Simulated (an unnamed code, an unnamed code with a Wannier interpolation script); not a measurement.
Rows from a G0W0 calculation on CsHgF3 (Pm-3m) (unnamed code; G0W0 on LDA, plane waves, PAW; 4×4×4 mesh, 359 empty bands, screening to 140 eV), in eV. Spin-orbit coupling is left out.

```
row      Σx     Σc     Vxc     Z
  A  -11.01  -3.73  -15.82  0.81
  B  -34.38   4.67  -28.87  0.74
  C  -32.18   6.39  -24.64  0.70
  D  -15.90  -3.77  -20.93  0.75
  E  -30.59   6.28  -23.23  0.70
  F  -30.64   6.81  -22.72  0.68
```

Question: Which rows are filled states and which are empty ones, and how can one tell?

Filled: B, C, E and F. Empty: A and D. The sign of Σc tells: for a filled state bare exchange, which holds its interaction with itself, lies below Vxc (Σx − Vxc is -5.5 eV or lower here) and screening gives part back as a positive Σc. For an empty state Σx lies above Vxc (+4.8 eV or more) and the Coulomb hole leaves Σc negative.

The run (unnamed code, G0W0, LDA, CsHgF3, 5 atoms, k-mesh 4×4×4, cutoff 420 eV, 359 empty bands, screening cutoff 140 eV, contour deformation) took 4.2 min on 4 threads of Arm Neoverse V1, shared host.

[Paths, hosts, dates, memory and timing lines, banners, echoed tables and standing remarks are left out of the program output.]

[Logs are printed without paths, hosts, clocks, repeated set-up lines and the standing remarks that a program may print on its own settings, such as how far it seeks lower states.]

[Runs of the session that timed out or met a known fault of the program may be left out.]

[Hosts, paths, dates, database ids (printed as entryN), source tags and the programs' standing remarks are cut or masked in the printed files.]
